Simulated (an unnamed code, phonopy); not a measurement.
Records of electronic-structure calculations.

## SrO (Fm-3m): thermal expansion from first principles

The structure is cubic, space group Fm-3m (No. 225). Conventional cell: a = 5.160 Å, b = 5.160 Å, c = 5.160 Å, α = 90.00°, β = 90.00°, γ = 90.00°. Nearest to Sr lie 6 O at 2.58 Å. O has 6 Sr at 2.58 Å nearest. Farther neighbours and most contacts between anions are not listed.

```
Sr O
1.0
     0.00000    2.57992    2.57992
     2.57992    0.00000    2.57992
     2.57992    2.57992    0.00000
Sr O
1 1
Direct
  0.50000 0.50000 0.50000
  0.00000 0.00000 0.00000
```

| Quantity | Value |
| --- | --- |
| method | DFT r2SCAN, scalar-relativistic, plane waves, PAW |
| program | unnamed code and phonopy 4.10.0 |
| settings of one run | cutoff 580 eV, 8×8×8 k-mesh, fixed occupations, highest temperature 1200 K, menu sort level, 4×4×4 q-mesh |
| cost | 4 runs, 42 min in all on 4 threads of Arm Neoverse V1, shared host (the runs of this entry) |
| notes | The database entry behind the starting cell differs from later determinations by our own check (about 0.5 % short). The program’s warnings: thermal expansion settings. |
| settings of these figures | r2SCAN, 580 eV, k 8×8×8, q 4×4×4 |
| volume expansion coefficient at 298 K | 40.32 1e-6/K |
| C_P at 298 K | 22.90 J/mol-atom/K |
| entropy at 298 K | 27.73 J/mol-atom/K |
| isothermal bulk modulus at 298 K | 86.42 GPa |
| Grüneisen parameter at 298 K | 1.627 |
| volume at 298 K | 17.41 Å³/atom |
| principal linear expansion coefficients at 298 K | 13.44, 13.44, 13.44 1e-6/K |

Near room temperature SrO expands by 40.3 × 10⁻⁶/K in volume by r2SCAN, with C_P = 22.9 J/(mol K) per mole of atoms and B_T = 86.4 GPa. Between 298.15 and 1200 K the bulk modulus falls by 32 % and the Grüneisen parameter grows; in this range the quasi-harmonic approximation, which lacks anharmonicity at fixed volume, tends to overshoot.

[Logs are printed without paths, hosts, clocks, repeated set-up lines and the standing remarks that a program may print on its own settings, such as how far it seeks lower states.]

[Hosts, paths, dates, database ids (printed as entryN), source tags and the programs' standing remarks are cut or masked in the printed files.]

[A step with changed settings may run another functional than the one named; its input shows which.]
